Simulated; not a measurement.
# ZnCdS2: hot electrons and the phonons, part 2 of 2

Aim: follow the phonons of ZnCdS2 as the electron temperature rises. The cell was relaxed beforehand at this level; its volume lies 8.6 % under that of the starting entry.

DFT LDA, scalar-relativistic, plane waves, PAW.

So far. Step 8 (Phonons, smearing width 0.5 eV, width 0.5 eV): Against step 6 (now smearing width 0.5 eV and width 0.5 eV), the free energy moves by -13.5 meV an atom and the gap on the ground-state mesh goes from 1.30 to 1.33 eV. Step 9 (Self-consistent run, smearing width 0.9 eV, width 0.9 …): Against step 7 (now smearing width 0.9 eV and width 0.9 eV), the free energy moves by -148.1 meV an atom and the pressure goes from 0.31 to 2.11 GPa. The relaxed cell has a = 3.886, c = 6.457 Å (conventional setting).

**11. Dispersion with thermal carriers, carrier screening no**

The reference: the carriers enter the force constants, but the long-range dipole term is left unscreened.

This step: DFT LDA, scalar-relativistic, plane waves, PAW.

input.yaml reads:

```yaml
crystal:
  lattice:
    - [3.8856990282, 0.0, 0.0]
    - [-1.9428495141, 3.3651140699, 0.0]
    - [0.0, 0.0, 6.4568597467]
  atoms:
    - { symbol: Zn, position: [0.0, 0.0, 0.9991034575] }
    - { symbol: Cd, position: [0.3333333333, 0.6666666667, 0.5076963914] }
    - { symbol: S, position: [0.3333333333, 0.6666666667, 0.8917326527] }
    - { symbol: S, position: [0.0, 0.0, 0.3534674984] }
kpoints:
  mp_grid: { grid: [12, 12, 6] }
hamiltonian:
  xc: lda
scf:
  occupations: { method: fermi_dirac, width: 0.2 }
  n_extra_bands: 10
output:
  eigenvalues: true
phonons:
  method: dfpt
  qmesh: [2, 2, 2]
  temperatures: { t_max: 1000, t_step: 50 }
  qpath:
    path:
      - [[0.0, 0.0, 0.0], [0.5, 0.0, 0.0], [0.33333333, 0.33333333, 0.0], [0.0, 0.0, 0.0], [0.0, 0.0, 0.5], [0.5, 0.0, 0.5], [0.33333333, 0.33333333, 0.5], [0.0, 0.0, 0.5]]
      - [[0.5, 0.0, 0.5], [0.5, 0.0, 0.0]]
      - [[0.33333333, 0.33333333, 0.5], [0.33333333, 0.33333333, 0.0]]
    npoints: 10
```

Run with:

```
dft run input.yaml --threads 4 --pin off --max-ram 8192MiB --backend cpu --events-out ev --progress --plain --runs-dir out
```

Wall time 5.9 min (4 threads of Intel Xeon 6975P-C (Granite Rapids), shared host); peak memory 2.6 GiB; 22 min of CPU time.

Numbers from this step:

- free energy: -13105.9546 eV
- energy at zero smearing: -13105.9534 eV
- smearing term TS: 0.002296 eV
- energy per atom: -3276.4884 eV
- ε static absent: rigid_motions_undeclared
- lowest on path: 0 cm⁻¹
- zero point energy: 0.1463 eV/cell
- unstable on mesh: no
- share imaginary: 0
- highest frequency: 347.9 cm⁻¹
- mean frequency: 196.7 cm⁻¹
- phonon gap: 181.3, 256.8 cm⁻¹, widest gap in the spectrum
- Debye temperature moment2: 416 K, from the second moment of the spectrum
- log mean frequency: 159.1 cm⁻¹
- gap on the ground-state mesh: 1.299 eV
- direct gap on the ground-state mesh: 1.299 eV

ε∞:

```
6.22 0.00 0.00
0.00 6.22 0.00
0.00 0.00 6.51
```

Born charge (rows field, columns displacement) (e), principal values of the symmetric part by kind of site:

```
atom  atoms with these values    low  middle   high   mean
 Zn1                        1   1.97    1.97   2.01   1.98
 Cd2                        1   1.93    1.93   2.14   2.00
  S3                        1  -2.02   -2.02  -1.93  -1.99
  S4                        1  -2.22   -1.88  -1.88  -1.99
```

In full for Cd2:

```
1.93 0.00 0.00
0.00 1.93 0.00
0.00 0.00 2.14
```

LO-TO term included. Phonon branches along the path, in cm⁻¹:

```
    point  branch 1  branch 2  branch 3  branch 4  branch 9  branch 10  branch 11  branch 12
        Γ         0         0         0        53       273        273        314        337
  halfway        31        47        70        86       285        290        316        333
        M        40        73        82        91       297        297        319        335
  halfway        61        69        88       106       293        306        319        331
        K        67        79        83       127       289        318        321        321
  halfway        47        53        82        89       288        292        316        332
        Γ         0         0         0        53       273        273        314        337
  halfway        25        25        52        52       272        272        316        347
        A        38        38        50        50       271        271        315        347
  halfway        43        62        71        80       283        291        312        332
        L        47        56        73        85       294        296        322        327
  halfway        46        61        76       110       295        300        320        324
        H        44        58        86       134       294        308        317        322
  halfway        53        59        74        88       288        293        313        330
        A        38        38        50        50       271        271        315        347
jump to L        47        56        73        85       294        296        322        327
  halfway        44        64        82        83       295        296        320        332
        M        40        73        82        91       297        297        319        335
jump to H        44        58        86       134       294        308        317        322
  halfway        56        71        83       130       289        314        319        321
        K        67        79        83       127       289        318        321        321
```

Tetrahedra on 18 18 10, mean over bins of 5 cm⁻¹. Table of phonon density of states by wavenumber; read off at these points:

```
wavenumber (cm⁻¹)  phonon density of states (1/cm⁻¹/cell)
                2                                  5.0e-5
               12                                 0.00136
               22                                 0.00524
               32                                  0.0155
               38                                  0.0282
               48                                  0.0816
               58                                  0.0671
               68                                  0.0543
               78                                  0.0638
               82                                  0.0848
               88                                  0.0569
               98                                  0.0213
              108                                  0.0166
              112                                  0.0154
              122                                  0.0135
              132                                 0.00883
              142                                  0.0171
              152                                  0.0423
              162                                  0.0679
              168                                  0.0761
              172                                  0.0334
              178                                  0.0197
              188                                       0
              198                                       0
              208                                       0
              218                                       0
              228                                       0
              238                                       0
              242                                       0
              252                                       0
              262                                  0.0418
              272                                  0.0850
              282                                  0.0813
              288                                   0.155
              292                                   0.153
              302                                  0.0283
              312                                  0.0599
              318                                  0.0984
              328                                  0.0765
              338                                  0.0176
              348                                 0.00169
```

Harmonic. Thermo, by row:

```
T (K)  F_vib (meV/atom)  S (J/mol-atom/K)  C_V (J/mol-atom/K)
    0             36.58                 0                   0
   50              35.7             4.847               7.311
  100             31.32             11.97               13.74
  150              23.4             18.44               18.09
  200             12.36             24.02               20.53
  250             -1.34             28.76               21.92
  300            -17.33             32.84               22.76
  350            -35.29             36.39                23.3
  400            -54.97             39.52               23.66
  450            -76.19             42.33               23.92
  500            -98.79             44.86               24.11
  550            -122.6             47.16               24.25
  600            -147.6             49.28               24.36
  650            -173.7             51.23               24.44
  700            -200.7             53.04               24.51
  750            -228.6             54.74               24.56
  800            -257.4             56.32               24.61
  850              -287             57.82               24.65
  900            -317.3             59.23               24.68
  950            -348.4             60.56                24.7
 1000            -380.1             61.83               24.73
```

Table of C_V, S by temperature; values in J/mol-atom/K:

```
temperature (K)   C_V     S
              0     0     0
             50  7.31  4.85
            100  13.7  12.0
            150  18.1  18.4
            200  20.5  24.0
            250  21.9  28.8
            300  22.8  32.8
            350  23.3  36.4
            400  23.7  39.5
            450  23.9  42.3
            500  24.1  44.9
            550  24.2  47.2
            600  24.4  49.3
            650  24.4  51.2
            700  24.5  53.0
            750  24.6  54.7
            800  24.6  56.3
            850  24.6  57.8
            900  24.7  59.2
            950  24.7  60.6
           1000  24.7  61.8
```

No LO-TO term; unit eigenvectors of the mass-weighted matrix. Modes at Γ, with each element's share of the kinetic energy:

```
mode  frequency (cm⁻¹)  symmetry  Zn %  Cd %  S %
   1               0.0         -    27    46   27
   2               0.0         -    27    46   27
   3               0.0         -    27    46   27
   4              53.3         E    43    34   22
   5              53.3         E    43    34   22
   6             172.2        A1    51    43    5
   7             256.8         E    28     3   70
   8             256.8         E    28     3   70
   9             272.9         -     2    16   82
  10             272.9         -     2    16   82
  11             272.9         -    16    10   74
  12             336.7        A1     5     0   95
```

Displacements in mode 5 (53.3 cm⁻¹), the largest set to 1:
```
Zn1  1.00 -0.86  0.00
Cd2 -0.68  0.58  0.00
S3   0.87 -0.75  0.00
S4  -0.53  0.46  0.00
```

Displacements in mode 11 (272.9 cm⁻¹), the largest set to 1:
```
Zn1  0.00  0.00 -0.38
Cd2  0.00  0.00 -0.23
S3   0.00  0.00  1.00
S4   0.00  0.00  0.56
```

Lowest modes at the softest wavevector of the mesh; phase exp(i q.(R + tau)). The modes at q = (0.000, 0.000, 0.500) (shares of kinetic energy by element, %):

```
mode  frequency (cm⁻¹)  Zn %  Cd %  S %
   1              37.9    11    69   21
   2              37.9    11    69   21
   3              49.9    60    13   27
   4              49.9    60    13   27
   5             113.3     1    86   12
   6             137.1    77     1   21
```

Displacements in mode 2 (37.9 cm⁻¹), the largest set to 1, in the home cell (x, y, z of the real part, then of the imaginary part):
```
Zn1  0.52 -0.09  0.00  0.00 -0.02  0.00
Cd2 -1.00  0.17  0.00  0.01  0.03  0.00
S3   0.46 -0.08  0.00  0.00 -0.02  0.00
S4  -0.92  0.16  0.00  0.01  0.03  0.00
```

Displacements in mode 4 (49.9 cm⁻¹), the largest set to 1, in the home cell (x, y, z of the real part, then of the imaginary part):
```
Zn1 -1.00 -0.05  0.00  0.00  0.02  0.00
Cd2 -0.35 -0.02  0.00  0.00  0.01  0.00
S3  -0.92 -0.04  0.00  0.00  0.02  0.00
S4  -0.28 -0.01  0.00  0.00  0.01  0.00
```

The modes has structure finer than the step of the table below, so its rows give means over 10 cm⁻¹, whole bins alone (the curve runs from -10 to 368 cm⁻¹). Peaks (cm⁻¹: height): Cd 47.1: 0.0508, 61.4: 0.0448, 82.8: 0.0327, 163.7: 0.0268, 292.2: 0.0110; S 289.8: 0.133, 318.3: 0.0881; Zn 82.8: 0.0319, 166.1: 0.0480, 270.7: 0.0135.

Phonopy on the run's constants, 17x17x9 mesh, Gaussian sigma 2.7 cm⁻¹. Table of modes by wavenumber; means over each step; values in 1/cm⁻¹/cell:

```
wavenumber (cm⁻¹)       Cd        S       Zn
                0   6.8e-5   3.7e-5   4.0e-5
               10   5.3e-4   2.7e-4   2.7e-4
               20  0.00244  0.00109   9.8e-4
               30  0.00827  0.00290  0.00210
               40   0.0291  0.00767  0.00393
               50   0.0443   0.0114  0.00876
               60   0.0416   0.0117   0.0144
               70   0.0278  0.00963   0.0184
               80   0.0296   0.0116   0.0290
               90   0.0203  0.00799   0.0219
              100  0.00392  0.00351   0.0133
              110  0.00213  0.00278   0.0115
              120  0.00116  0.00229   0.0104
              130  0.00116  0.00179  0.00787
              140  0.00286  0.00230  0.00979
              150   0.0103  0.00330   0.0187
              160   0.0216  0.00364   0.0330
              170   0.0141  0.00216   0.0356
              180  0.00180   4.4e-4   0.0103
              190   2.2e-5   4.5e-6   1.6e-4
              200        0        0        0
              210        0        0        0
              220        0        0        0
              230        0        0        0
              240        0        0        0
              250   2.6e-5  0.00112   4.2e-4
              260   4.8e-4   0.0234  0.00760
              270  0.00244   0.0585   0.0124
              280  0.00626   0.0748  0.00742
              290  0.00998    0.120  0.00771
              300  0.00521   0.0475  0.00170
              310  0.00344   0.0354  0.00177
              320  0.00482   0.0759  0.00465
              330  0.00369   0.0608  0.00411
              340   5.8e-4   0.0148  0.00161
              350   4.0e-5  0.00129   2.2e-4
              360        0   2.1e-6        0
```

Harmonic mean-square displacement, third of the trace. U eq, by row:

```
T (K)  Zn1 U_eq (Å²)  Cd2 U_eq (Å²)  S3 U_eq (Å²)  S4 U_eq (Å²)
    0        0.00236        0.00212       0.00262       0.00274
  100        0.00485        0.00598       0.00443       0.00549
  300        0.01303        0.01704        0.0106       0.01382
  600        0.02576        0.03389       0.02059       0.02704
```

U (Cartesian) at 300 K (Å²), principal values of the symmetric part by kind of site:

```
atom  atoms with these values     low  middle    high    mean
 Zn1                        1  0.0130  0.0130  0.0132  0.0130
 Cd2                        1  0.0154  0.0178  0.0178  0.0170
  S3                        1  0.0102  0.0102  0.0114  0.0106
  S4                        1  0.0112  0.0151  0.0151  0.0138
```

In full for S4:

```
0.0151 0.0000 0.0000
0.0000 0.0151 0.0000
0.0000 0.0000 0.0112
```

**12. Dispersion with thermal carriers, carrier screening yes**

Changes to input.yaml since step 11:

```diff
@@ -29 +29,2 @@
     npoints: 10
+  carrier_screening: true
```

Run time: 5.6 min. Hardware: 4 threads; peak memory 2.8 GiB.

Numbers from this step:

```
highest frequency         : 346.7 cm⁻¹
mean frequency            : 196.2 cm⁻¹
Debye temperature moment2 : 414 K, from the second moment of the spectrum
log mean frequency        : 158.8 cm⁻¹
```

Between step 11 and this run (with carrier screening) the value for the highest frequency moves from 348 cm⁻¹ to 347 cm⁻¹.

**13. Phonons, smearing width 0.9 eV, width 0.9 eV**

A run of this session that gave no result, listed at the end.

input.yaml, the sections that differ from step 12:

```yaml
scf:
  occupations: { method: fermi_dirac, width: 0.9 }
  n_extra_bands: 10
phonons:
  method: dfpt
# crystal, kpoints, hamiltonian, output: as in step 12
```

It took 9.3 s on 4 threads; peak memory 0.82 GiB.

The run ended with an error after its SCF cycle had converged; no result of it is taken.

**14. Summary of results**

```
Fermi-Dirac width x as an electron temperature (eV), first and last : 0.05 and 0.9
electron temperature (K), first and last                            : 580 and 10444
pressure change (GPa), first and last                               : 0.001 and 2.109
gap between the band sets (eV), first and last                      : 1.298 and 1.412
Fermi level - valence top (eV), first and last                      : 0.6974 and 1.429
largest force component (eV/Å), first and last                      : 8.00e-4 and 0.2079
```

**Reading.** At the last point the carriers raise the mean pressure on the clamped cell by 2.1 GPa. Frequencies are ranked by size, not followed by pattern, so where modes cross a single mode can soften far more than these figures show. Members whose phonon run failed have blanks; those runs are listed at the end. In the members of the series only the zone centre was solved for the phonons. The ions stay cold while the electrons are hot. Spin–orbit coupling is left out, which can shift and split bands of the heavier elements.

[Launcher and loader lines and one remark on files are left out of these logs.]

[Logs are printed without paths, hosts, clocks, repeated set-up lines and the standing remarks that a program may print on its own settings, such as how far it seeks lower states.]

[Hosts, paths, dates, database ids (printed as entryN), source tags and the programs' standing remarks are cut or masked in the printed files.]
